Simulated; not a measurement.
## Preparing ZrO2 (P2_1/c) as a host crystal

Aim: the runs on the perfect crystal ZrO2 (P2_1/c) that a defect calculation needs first.

Main program and level: unnamed code; plane-wave PAW DFT, PBEsol; relaxation of the host's cell and atoms; PAW set soft_1, in the first sound run; inputs show where later runs differ.

## Step 1: Starting point

It takes space group P2_1/c (No. 14, monoclinic). The conventional cell has a = 5.154 Å, b = 5.228 Å, c = 5.330 Å, α = 90.00°, β = 99.44°, γ = 90.00°. Zr has 7 O at 2.06 to 2.26 Å nearest. O has 3 Zr at 2.06 to 2.16 Å nearest. Nearest to O lie 4 Zr at 2.16 to 2.26 Å. Farther neighbours and most contacts between anions are not listed.

## Step 2: Host cell relaxation

Cell and atoms are relaxed together, until forces and stress fall under their thresholds.

cell/input.yaml reads:

```yaml
crystal:
  lattice:
    - [5.1539878, 0.0, 0.0]
    - [0.0, 5.2281087, 0.0]
    - [-0.873866, 0.0, 5.2575678]
  atoms:
    - { symbol: Zr, position: [0.72369083, 0.95785343, 0.79040241] }
    - { symbol: Zr, position: [0.72369083, 0.54214657, 0.29040241] }
    - { symbol: Zr, position: [0.27630917, 0.45785343, 0.70959759] }
    - { symbol: Zr, position: [0.27630917, 0.04214657, 0.20959759] }
    - { symbol: O, position: [0.0692086, 0.16628806, 0.84382813] }
    - { symbol: O, position: [0.0692086, 0.33371194, 0.34382813] }
    - { symbol: O, position: [0.55069697, 0.25742044, 0.02139567] }
    - { symbol: O, position: [0.44930303, 0.75742044, 0.47860433] }
    - { symbol: O, position: [0.55069697, 0.24257956, 0.52139567] }
    - { symbol: O, position: [0.44930303, 0.74257956, 0.97860433] }
    - { symbol: O, position: [0.9307914, 0.66628806, 0.65617187] }
    - { symbol: O, position: [0.9307914, 0.83371194, 0.15617187] }
basis:
  ecutwfc: 420
  xc_grid: 2
hamiltonian:
  xc: pbesol
  pseudopotentials: { kind: paw, paw: { folder: soft_1 }, xc_functional: pbe }
kpoints:
  mp_grid: { grid: [6, 6, 5] }
scf:
  occupations: { method: fixed }
  max_iter: 100
relax:
  f_tol: 0.005
  max_steps: 60
  cell: {}
output:
  forces: true
  stress: true
checkpoint:
  write: "../cell.run"
  compress: false
  write_wavefunctions: false
  write_every: 100000
```

Command:

```console
$ dft run input.yaml --threads 32 --pin off --max-ram 84787MiB --backend cpu --events-out ev --progress --plain --runs-dir out
```

Numbers of over 12 decimals in the logs are rounded to 6 here.

Output:

```text
[... repeated set-up lines and file paths are left out, and long positions are rounded to six places ...]
Engine: dft, aarch64-unknown-linux-gnu
Pseudopotentials: kind: paw
Pseudopotential: Zr, paw, valence charge 12, recommended cutoff 420 eV (normal), soft_1/Zr.paw
Pseudopotential: O, paw, valence charge 6, recommended cutoff 420 eV (normal), soft_1/O.paw
Functional definition: PBEsol
  exchange = pbesol_x
  correlation = pbesol_c
Crystal: 12 atoms, lattice volume = 141.668 Å³
Basis set: ecut = 420 eV, 2769 PW (Γ), exchange–correlation on 72×72×72 points (8 copies of the dense FFT grid, shifted against one another)
Bands: 60, of which v1, the nominal top of the filled ones, is band 48 counted from 1 (47 counted from 0)
Symmetry: 4 space group operations
Space group: P21/c (ITA 14), of the structure as read, at distance tolerance 5.2e-5 Å
k-points: 64 of 180
Non-local potential: Zr, projectors of the file, l = 0: 3, l = 1: 2, l = 2: 2, l = 3: 1
Non-local potential: O, projectors of the file, l = 0: 2, l = 1: 2, l = 2: 1
PAW form: soft (Blöchl's): semilocal exchange-correlation on the pseudo side does not see the compensation charge
PAW frozen core: Zr, regenerated for the run's functional, and the local potential with it (the file was generated under x = pbe(κ = 0.804, μ = 0.219515), c = pbe(β = 0.066725))
PAW frozen core: O, regenerated for the run's functional, and the local potential with it (the file was generated under x = pbe(κ = 0.804, μ = 0.219515), c = pbe(β = 0.066725))
PAW one-centre angular grid: Zr, 590 points (default); XC on 64 Gauss nodes
PAW one-centre angular grid: O, 110 points (default); XC on 64 Gauss nodes
Initial density: superposition of atomic densities (chi_scale 0.1, normalization cell, long waves kept (reshape's long-wave potential 0.02 eV rms))
Initial wavefunctions: pseudopotential atomic-orbital guess
Functional: x = pbesol(κ = 0.804, μ = 0.123457), c = pbesol(β = 0.046)
SCF iter   1: F=—  HF=-21023.573452 eV  |Δ(HF+E_count)|=         —  Δρ=5.12e-2  dr2=3.31e0  Hψ=12670
preconditioner: auto → Resta (q_TF=auto, 2.557 Å⁻¹)  ε∞=4.1  [insulator: Δε(μ)=3.447 eV  Ē_g=16.696 eV  n_scr=34 (ndim 8)  ℏωp=29.3 eV  f_vac=0.000  ε∞_Penn≈4.1]
SCF iter   2: F=—  HF=-21023.316006 eV  |Δ(HF+E_count)|=   2.57e-1  Δρ=3.02e-2  dr2=1.10e0  Hψ=4499
SCF iter   3: F=—  HF=-21023.238275 eV  |Δ(HF+E_count)|=   7.77e-2  Δρ=1.37e-2  dr2=2.74e-1  Hψ=5163
automatic band count: iteration 3 solves 57 bands in place of 60: the levels show a gap, and the empty bands left out lie too high to hold charge; the band table lists the bands solved (type scf.n_extra_bands for more)
[...]
automatic band count: iteration 6 solves 56 bands in place of 57: the levels show a gap, and the empty bands left out lie too high to hold charge; the band table lists the bands solved (type scf.n_extra_bands for more)
[...]
SCF 1 converged in 9 iterations: F = -21023.195216 eV  dr2 = 3.92e-8
  greatest PAW one-centre occupation: 0.996 electrons in one spin orbital (limit 2), on the Zr atom at site 2 (counted from 0), in its partial waves of l = 0
relax step   1: F+E_penalty+E_count = -21023.19521624 eV  Δ(F+E_penalty+E_count) = +0.000e0 eV  max|allowed force component| = 6.885e-2 eV/Å  Δτ_max = 0.0000 Å  P = -3.245 GPa  Ω = 141.668 Å³  (9 SCF iters, dr2 threshold 1.00e-7 eV, accepted)
[... the SCF cycles and remarks between the steps are left out from here to the last step ...]
relax step   2: F+E_penalty+E_count = -21023.22150294 eV  Δ(F+E_penalty+E_count) = -2.629e-2 eV  max|allowed force component| = 4.276e-2 eV/Å  Δτ_max = 0.0075 Å  P = +0.820 GPa  Ω = 139.136 Å³  energy of the carried Pulay correction = +6.635e-3 eV  (7 SCF iters, dr2 threshold 1.20e-6 eV, accepted)
relax step   3: F+E_penalty+E_count = -21023.22199173 eV  Δ(F+E_penalty+E_count) = -4.888e-4 eV  max|allowed force component| = 2.300e-2 eV/Å  Δτ_max = 0.0041 Å  P = +0.045 GPa  Ω = 139.650 Å³  energy of the carried Pulay correction = +5.278e-3 eV  (5 SCF iters, dr2 threshold 1.20e-6 eV, accepted)
relax step   4: F+E_penalty+E_count = -21023.22208264 eV  Δ(F+E_penalty+E_count) = -9.092e-5 eV  max|allowed force component| = 1.424e-2 eV/Å  Δτ_max = 0.0015 Å  P = -0.043 GPa  Ω = 139.687 Å³  energy of the carried Pulay correction = +5.180e-3 eV  (5 SCF iters, dr2 threshold 6.17e-8 eV, accepted)
relax step   5: F+E_penalty+E_count = -21023.22242749 eV  Δ(F+E_penalty+E_count) = -3.448e-4 eV  max|allowed force component| = 7.269e-3 eV/Å  Δτ_max = 0.0068 Å  P = -0.013 GPa  Ω = 139.636 Å³  energy of the carried Pulay correction = +5.315e-3 eV  (5 SCF iters, dr2 threshold 6.07e-8 eV, accepted)
relax step   6: F+E_penalty+E_count = -21023.22257861 eV  Δ(F+E_penalty+E_count) = -1.511e-4 eV  max|allowed force component| = 2.901e-3 eV/Å  Δτ_max = 0.0059 Å  P = +0.007 GPa  Ω = 139.590 Å³  energy of the carried Pulay correction = +5.435e-3 eV  (7 SCF iters, dr2 threshold 3.30e-9 eV, accepted)
relax step   7: F+E_penalty+E_count = -21023.21756268 eV  Δ(F+E_penalty+E_count) = +5.016e-3 eV  max|allowed force component| = 2.878e-3 eV/Å  Δτ_max = 0.0000 Å  P = -0.064 GPa  Ω = 139.590 Å³  stress off target by 9.82e-2 GPa  SCF on the basis re-selected at this cell (its energy is not comparable with the rows above)  (6 SCF iters)
relax step   8: F+E_penalty+E_count = -21023.21772368 eV  Δ(F+E_penalty+E_count) = -1.610e-4 eV  max|allowed force component| = 8.827e-4 eV/Å  Δτ_max = 0.0022 Å  P = -0.003 GPa  Ω = 139.538 Å³  energy of the carried Pulay correction = +1.384e-4 eV  (5 SCF iters, dr2 threshold 2.41e-8 eV, accepted)
iter 1 solved again at ethr=2.64e-8 eV; its pass at ethr=3.10e-3 eV (dr2=2.53e-5 eV) is discarded
SCF iter   1: F=—  HF=-21023.217615 eV  |Δ(HF+E_count)|=         —  Δρ=3.50e-6  dr2=5.24e-9  Hψ=23593
[...]
SCF iter   2: F=—  HF=-21023.217600 eV  |Δ(HF+E_count)|=   1.48e-5  Δρ=2.11e-6  dr2=1.89e-9  Hψ=8168
SCF iter   3: F=—  HF=-21023.217600 eV  |Δ(HF+E_count)|=  6.26e-10  Δρ=9.66e-7  dr2=4.54e-10  Hψ=5474
SCF iter   4: F=-21023.217600 eV  HF=-21023.217600 eV  |Δ(HF+E_count)|=  3.42e-10  Δρ=4.27e-7  dr2=1.17e-10  Hψ=12516
SCF 9 converged in 4 iterations: F = -21023.217600 eV  dr2 = 1.17e-10
relax step   9: F+E_penalty+E_count = -21023.21760048 eV  Δ(F+E_penalty+E_count) = +1.232e-4 eV  max|allowed force component| = 8.783e-4 eV/Å  Δτ_max = 0.0000 Å  P = -0.004 GPa  Ω = 139.538 Å³  stress off target by 9.22e-3 GPa  SCF on the basis re-selected at this cell (its energy is not comparable with the rows above)  (4 SCF iters)
basis re-selected at this cell: Δ(F+E_penalty+E_count) = +1.232e-4 eV, ΔP = -0.001 GPa vs the last step (what re-selecting the basis moved, of the pressure what is left beyond the Pulay correction that the steps carried, after the strain that the cell walked [...]
SCF converged after 4 iterations
Free energy (F): -21023.217600 eV
Harris-Foulkes:  -21023.217600 eV  (|F-HF|=7.28e-11)
Internal energy: -21023.217600 eV  (E = F + TS)
E sigma→0 (E₀):  -21023.217600 eV
Fermi energy:    10.443514 eV
--- Per-component energies (eV) ---
  E_band       = -364.935257
  E_kinetic    = 2618.861194
  E_local      = -4937.112920  (includes V_loc(G=0)·N_el)
  E_nonlocal   = 714.969169
  E_hartree    = 1713.918799
  E_xc         = -1187.478877
  E_vxc        = -1464.820940  (∫ρ·V_xc dr)
  E_paw        = -12892.315588  (= ΣΔE_a)
  E_vpaw       = -724.675367  (= ΣTr[D̂ρ^β])
  E_aug_tail   = 0.006124  (compensation charges beyond the density's cutoff)
  E_ewald      = -7055.010688
  E_core_change = 0.945187  (= ΣΔE_core)
  E_smearing   = -0.000000  (= −TS)
  E_closure    = 0.000000  (closes the sum)
  Σ components = -21023.217600   (vs F -21023.217600, Δ=0.00e0)
--- Forces (eV/Å), atoms counted from 1 ---
  atom   1  Zr    -0.00001619     0.00002240     0.00003174
  atom   2  Zr    -0.00001619    -0.00002240     0.00003174
  atom   3  Zr     0.00001619     0.00002240    -0.00003174
  atom   4  Zr     0.00001619    -0.00002240    -0.00003174
  atom   5  O      0.00087826     0.00052906    -0.00005930
  atom   6  O      0.00087826    -0.00052906    -0.00005930
  [... 6 more lines of this table ...]
  max |Σ_I F_I| component: 1.08e-19 eV/Å
--- Stress (GPa, compression-positive) ---
       -0.004629       0.000000       0.001078
        0.000000       0.002552      -0.000000
        0.001078      -0.000000      -0.008966
  P = ⅓ Tr σ = -0.0037 GPa (-0.037 kbar)
--- Relaxed structure (7 steps of the walk, 7 accepted, 2 SCFs on fresh bases) ---
  F+E_penalty+E_count = -21023.21760048 eV   max|allowed force component| = 8.783e-4 eV/Å   (the final SCF, on the basis selected at the relaxed cell)
  cell:  # Å, volume = 139.5384 Å³
    - [5.127911, 7.896387117218791e-19, -0.00711243]
    - [8.009947207500079e-19, 5.211223, 5.83106576552739e-18]
    - [-0.876700, 5.730038007028475e-18, 5.222937]
  atoms:
    - { symbol: Zr, position: [0.722848, 0.956728, 0.790526] }
    - { symbol: Zr, position: [0.722848, 0.543272, 0.290526] }
    - { symbol: Zr, position: [0.277152, 0.456728, 0.709474] }
    - { symbol: Zr, position: [0.277152, 0.043272, 0.209474] }
    - { symbol: O, position: [0.069978, 0.163527, 0.841349] }
    - { symbol: O, position: [0.069978, 0.336473, 0.341349] }
  [... 6 more lines of this table ...]
```

Run time: 16 s. Hardware: 32 threads of Arm Neoverse V2, shared host; peak memory 1.4 GiB.

Step by step:

```tsv
step	energy less that of the first step (eV)	largest force component (eV/Å)	pressure (GPa)	volume (Å³)
1	0.0000	0.0688	-3.25	141.67
2	-0.0263	0.0428	0.82	139.14
3	-0.0268	0.0230	0.04	139.65
4	-0.0269	0.0142	-0.04	139.69
5	-0.0272	0.0073	-0.01	139.64
6	-0.0274	0.0029	0.01	139.59
7	-0.0223	0.0029	-0.06	139.59
8	-0.0225	0.0009	0.00	139.54
9*	-0.0224	0.0009	0.00	139.54
```

Relaxation steps marked * repeat the geometry before them on a plane-wave basis chosen anew for their cell, so energy and pressure can jump there. The log counts 2 steps on a newly chosen plane-wave basis, not all of them marked here; energy and pressure can jump at such steps.

Forces are held to the 4 operations that the run works with; a distortion that breaks them can't arise in this run.

```tsv
cell as run	before	after	change
a (Å)	5.154	5.128	-0.5 %
b (Å)	5.228	5.211	-0.3 %
c (Å)	5.330	5.296	-0.6 %
β (°)	99.44	99.61	+0.2 %
volume (Å³/atom)	11.81	11.63	-1.5 %
```

The atoms that moved most (Å, as changes of fractional coordinates times the final cell):

```tsv
atom	dx	dy	dz	length
O12	-0.006	0.014	0.013	0.020
O11	-0.006	-0.014	0.013	0.020
O6	0.006	0.014	-0.013	0.020
O5	0.006	-0.014	-0.013	0.020
Zr2	-0.004	0.006	0.001	0.007
Zr1	-0.004	-0.006	0.001	0.007
Zr4	0.004	0.006	-0.001	0.007
Zr3	0.004	-0.006	-0.001	0.007
```

Numbers from this step:

* pressure: -0.003681 GPa

The relaxation ends with a largest force component of 8.8e-4 eV/Å and a pressure of 0.00 GPa.

## Step 3: Dielectric tensors of the host

The response to a uniform electric field gives the electronic dielectric tensor.

This step: plane-wave PAW DFPT, PBEsol; dielectric tensors, Born charges and zone-centre modes of the host; PAW set soft_1.

eps/input.yaml reads:

```yaml
crystal:
  lattice:
    - [5.1279110277, 0.0, -0.0071124332]
    - [0.0, 5.2112233296, 0.0]
    - [-0.8767000182, 0.0, 5.2229367212]
  atoms:
    - { symbol: Zr, position: [0.7228482474, 0.9567280627, 0.7905263111] }
    - { symbol: Zr, position: [0.7228482474, 0.5432719373, 0.2905263111] }
    - { symbol: Zr, position: [0.2771517526, 0.4567280627, 0.7094736889] }
    - { symbol: Zr, position: [0.2771517526, 0.0432719373, 0.2094736889] }
    - { symbol: O, position: [0.0699776041, 0.1635265403, 0.8413487427] }
    - { symbol: O, position: [0.0699776041, 0.3364734597, 0.3413487427] }
    - { symbol: O, position: [0.5513388487, 0.257717972, 0.0204877835] }
    - { symbol: O, position: [0.4486611513, 0.757717972, 0.4795122165] }
    - { symbol: O, position: [0.5513388487, 0.242282028, 0.5204877835] }
    - { symbol: O, position: [0.4486611513, 0.742282028, 0.9795122165] }
    - { symbol: O, position: [0.9300223959, 0.6635265403, 0.6586512573] }
    - { symbol: O, position: [0.9300223959, 0.8364734597, 0.1586512573] }
basis:
  ecutwfc: 420
hamiltonian:
  xc: pbesol
  pseudopotentials: { kind: paw, paw: { folder: soft_1 }, xc_functional: pbe }
kpoints:
  mp_grid: { grid: [5, 5, 5] }
scf:
  occupations: { method: fixed }
  max_iter: 100
phonons:
  method: dfpt
  dielectric: true
  rigid_motions: translations
```

Output:

```text
[...]
Crystal: 12 atoms, lattice volume = 139.538 Å³
Basis set: ecut = 420 eV, 2735 PW (Γ), exchange–correlation on 72×72×72 points (8 copies of the dense FFT grid, shifted against one another)
Bands: 60, of which v1, the nominal top of the filled ones, is band 48 counted from 1 (47 counted from 0)
Symmetry: 4 space group operations
k-points: 63 of 125 (irreducible under 1 space group operation, time reversal used)
[...]
SCF iter   1: F=—  HF=-21023.645739 eV  |Δ(HF+E_count)|=         —  Δρ=5.20e-2  dr2=3.43e0  Hψ=12561
[...]
SCF iter   2: F=—  HF=-21023.354042 eV  |Δ(HF+E_count)|=   2.92e-1  Δρ=3.06e-2  dr2=1.13e0  Hψ=4486
[...]
SCF iter  11: F=-21023.217622 eV  HF=-21023.217622 eV  |Δ(HF+E_count)|=   1.01e-9  Δρ=1.78e-7  dr2=4.66e-11  Hψ=24190
SCF 1 converged in 11 iterations: F = -21023.217622 eV  dr2 = 4.66e-11
[...]
NSCF: frozen V_eff on 9 k-points
DFPT response loops at Γ: preconditioner auto → Resta (q_TF=auto, 2.563 Å⁻¹)  ε∞=4.1 (no band partly filled); β = 1.00, the filter's whole step (`scf.mixing.beta` (0.50) is not read by the response loops at its default; [...]
── the response to a field inside a basis, on 6×6×6 k-points: an SCF that follows is theirs, and a resumed run solves both again ──
Bands: 49, of which v1, the nominal top of the filled ones, is band 48 counted from 1 (47 counted from 0)
k-points: 54 of 216
[...]
Eigensolver: Dense (54 Hₖ)
SCF iter   1: F=—  HF=-21023.002509 eV  |Δ(HF+E_count)|=         —  Δρ=6.39e-4  dr2=1.65e-4
[...]
SCF iter   5: F=-21023.002627 eV  HF=-21023.002627 eV  |Δ(HF+E_count)|=   3.69e-7  Δρ=4.63e-6  dr2=3.06e-8
SCF 1 converged in 5 iterations: F = -21023.002627 eV  dr2 = 3.06e-8
[...]
SCF converged after 11 iterations
[...]
296.27      1             2.9674
        307.35      1             0.0000
        308.48      1            71.9672
        312.73      1             0.0000
        324.38      1             0.0000
        337.52      1             0.0000
        340.78      1            30.3558
        348.62      1            55.2014
        375.43      1             0.0000
        377.33      1             0.0000
        390.24      1            52.0728
        404.15      1            30.2886
        458.99      1             0.0000
        467.57      1            18.4960
        475.21      1            30.8654
        479.77      1             0.0000
        525.21      1             0.0000
        536.05      1             0.0000
        560.89      1            14.4301
        591.76      1             0.0000
        617.77      1             0.0000
        625.98      1             0.1252
        703.25      1            18.1508
        736.11      1             0.0000
  optical modes at Γ + LO–TO along q̂ = [1.0000, 0.0000, 0.0000]:
      ω (cm⁻¹)  modes    IR ((D/Å)²/amu)
        106.77      1             0.0000
        167.86      1             0.0000
        174.00      1             0.0000
        175.19      1             0.0654
        183.06      1             0.0000
        219.49      1             0.0000
        233.70      1             6.0826
        238.28      1             0.0081
        249.09      1            19.3778
        296.80      1             0.4778
        307.35      1             0.0000
        312.73      1             0.0000
        324.38      1             0.0000
        337.52      1             0.0000
        340.78      1            30.3558
        348.40      1            50.7283
[...]
optical modes at Γ + LO–TO along q̂ = [0.0000, 1.0000, 0.0000]:
      ω (cm⁻¹)  modes    IR ((D/Å)²/amu)
[...]
optical modes at Γ + LO–TO along q̂ = [0.0000, 0.0000, 1.0000]:
      ω (cm⁻¹)  modes    IR ((D/Å)²/amu)
[...]
467.57      1            18.4960
        471.47      1            29.4440
        479.77      1             0.0000
        525.21      1             0.0000
        536.05      1             0.0000
        560.89      1            14.4301
        591.76      1             0.0000
        617.77      1             0.0000
        625.98      1             0.1252
        654.51      1            90.1963
        706.79      1            24.6425
        736.11      1             0.0000
```

The job ended after 79 s (32 threads; peak memory 3.1 GiB; 20 min of CPU time).

The column dr2 measures how far the density is from self-consistency, as an energy; F and HF (Harris–Foulkes) agree once it is small.

Electronic dielectric tensor:

```
5.40 0.00 0.17
0.00 5.46 0.00
0.17 0.00 5.07
```

Static dielectric tensor:

```
23.33  0.00  1.23
 0.00 21.49  0.00
 1.23  0.00 17.10
```

The principal values of the electronic dielectric tensor are 5.00, 5.46 and 5.47. The principal values of the static dielectric tensor are 16.87, 21.49 and 23.57.

[end of part 1 of 2]

[Logs are printed without paths, hosts, clocks, repeated set-up lines and the standing remarks that a program may print on its own settings, such as how far it seeks lower states.]

[Hosts, paths, dates, database ids (printed as entryN), source tags and the programs' standing remarks are cut or masked in the printed files.]

[Runs of the host that timed out are not shown.]

[For some hosts the program warned that the k-mesh of the response run may be too coarse for force constants and the static dielectric constant; such warnings are not always shown.]
